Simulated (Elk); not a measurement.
# NaVF3: moments or none

Aim: find out whether NaVF3 carries moments when they start parallel, and what they gain.

Main program and level: Elk 11.2.3 (patched build); PBE; all-electron APW+lo, Dirac cores, scalar-relativistic bands.

Most raw output is cut from this account.

## (1) The starting structure

It takes space group Pm-3m (No. 221, cubic). Conventional cell: a = 4.168 Å, b = 4.168 Å, c = 4.168 Å, α = 90.00°, β = 90.00°, γ = 90.00°. Na has 12 F at 2.95 Å nearest. Nearest to V lie 6 F at 2.08 Å. F has 2 V at 2.08 Å nearest. Farther neighbours and most contacts between anions are not listed.

The cell comes from a database of computed structures and need not be the stable phase.

## (2) Start 1: ferro +

The parallel start comes first: it fits the smallest cell, keeps the most symmetry and shows whether parallel moments form.

Moments are seeded by fields in the spheres (the last three columns under atoms), set against the wanted direction and reduced each loop.

The input, elk.in:

```
tasks
  0

xctype
  20

rgkmax
  7.0

nempty
  12

swidth
  0.003

reducebf
  0.6

epsengy
  1e-05

maxscl
  100

lmaxi
  2

gmaxvr
  16.0

spinpol
  .true.

sppath
  './'

avec
  7.87607046208 0.00000000000 0.00000000000
  0.00000000000 7.87607046208 0.00000000000
  0.00000000000 0.00000000000 7.87607046208

atoms
  3
  'Na.in'
  1
  0.0000000000 0.0000000000 0.0000000000   0.000000 0.000000 0.000000
  'V.in'
  1
  0.5000000000 0.5000000000 0.5000000000   0.000000 0.000000 -0.300000
  'F.in'
  3
  0.0000000000 0.5000000000 0.5000000000   0.000000 0.000000 0.000000
  0.5000000000 0.0000000000 0.5000000000   0.000000 0.000000 0.000000
  0.5000000000 0.5000000000 0.0000000000   0.000000 0.000000 0.000000

ngridk
  6 6 6
```

The run is started by

```sh
> OMP_NUM_THREADS=2 elk
```

Elapsed: 1.8 min, on 2 threads of Arm Neoverse V2, shared host; peak memory 0.22 GiB.

Spin moment in the muffin-tin sphere by atom:

```tsv
atom	spin moment in the muffin-tin sphere (μB)
Na1	0.00
V2	2.47
F3	0.03
F4	0.03
F5	0.03
```

Numbers from this step:

| Item | Value |
| --- | --- |
| density of states at the Fermi level | 0.6342 states/eV/cell |
| moment between the spheres | 0.4139 μB |
| magnetization | 2.975 μB |
| final state | ferromagnetic |

After 17 cycles the largest moment stands at 2.47 μB.

## (3) Run 2 (no spin polarisation)

A run without seeds gives the energy of the state without moments.

Changes to elk.in since step 2:

```diff
@@ -15,5 +15,2 @@
 
-reducebf
-  0.6
-
 epsengy
@@ -29,5 +26,2 @@
   16.0
-
-spinpol
-  .true.
 
@@ -48,3 +42,3 @@
   1
-  0.5000000000 0.5000000000 0.5000000000   0.000000 0.000000 -0.300000
+  0.5000000000 0.5000000000 0.5000000000   0.000000 0.000000 0.000000
   'F.in'
```

The run is started by

```sh
> OMP_NUM_THREADS=2 elk
```

The job ended after 22 s (2 threads; peak memory 0.14 GiB).

Read from the output:

- density of states at the Fermi level: 8.678 states/eV/cell
- final state: non-magnetic (no spin polarisation)

It lies 1428 meV a seeded atom over the first start.

## (4) An attempt with other settings

A slip in the input shows what the program catches and what it lets pass.

Changes to elk.in since step 2:

```diff
@@ -22,3 +22,3 @@
 maxscl
-  100
+  60
 
@@ -55,3 +55,3 @@
 
-ngridk
+ngrid
   6 6 6
```

The run is started by

```sh
> OMP_NUM_THREADS=2 elk
```

The job ended after 0.01 s (2 threads; peak memory 0.05 GiB).

The program refused the input before any cycle.

The program's message: “Error(readinput): invalid block name : ngrid”

A key was misspelt on purpose.

The name must match the manual letter for letter.

## (5) Energies of the orders

These are free energies at a smearing of 0.0816 eV, so its entropy term is in the differences. They are divided by the number of seeded atoms, so that cells of unlike size compare.

Orders:

```tsv
start	final state	typed order kept	energy over the lowest (meV a seeded atom)	largest sphere moment (μB)	net moment (μB a primitive cell)	DOS at the Fermi level (states/eV a primitive cell)	mesh matched	CPU time (s)
ferro +	ferromagnetic	yes	0	2.472	2.975	0.6342	yes	217.8
no spin polarisation	non-magnetic	-	1428	0	0	8.678	yes	40.27
```

## (6) What came out

- lower run: with moments
- largest site moment: 2.47 μB
- energy gained by spin polarisation: 1428 meV a seeded atom

What this shows: The crystal holds moments, up to 2.47 μB, and gains 1428 meV a seeded atom by them. No antiferromagnetic order was tried, so the session says nothing on how the moments order. With a GGA and lmaxo under 10 this build's totals carry angular errors that reach some ten meV an atom in oxides, so smaller differences are in doubt.

[Logs and program files are shortened in this print: banners, set-up blocks, solver, clock and traceback lines can be left out without a mark of their own.]

[Logs are printed without paths, hosts, clocks, repeated set-up lines and the standing remarks that a program may print on its own settings, such as how far it seeks lower states.]

[Hosts, paths, dates, database ids (printed as entryN), source tags and the programs' standing remarks are cut or masked in the printed files.]

[Where a cell is said to come from a database of computed structures, the database is the Materials Project.]
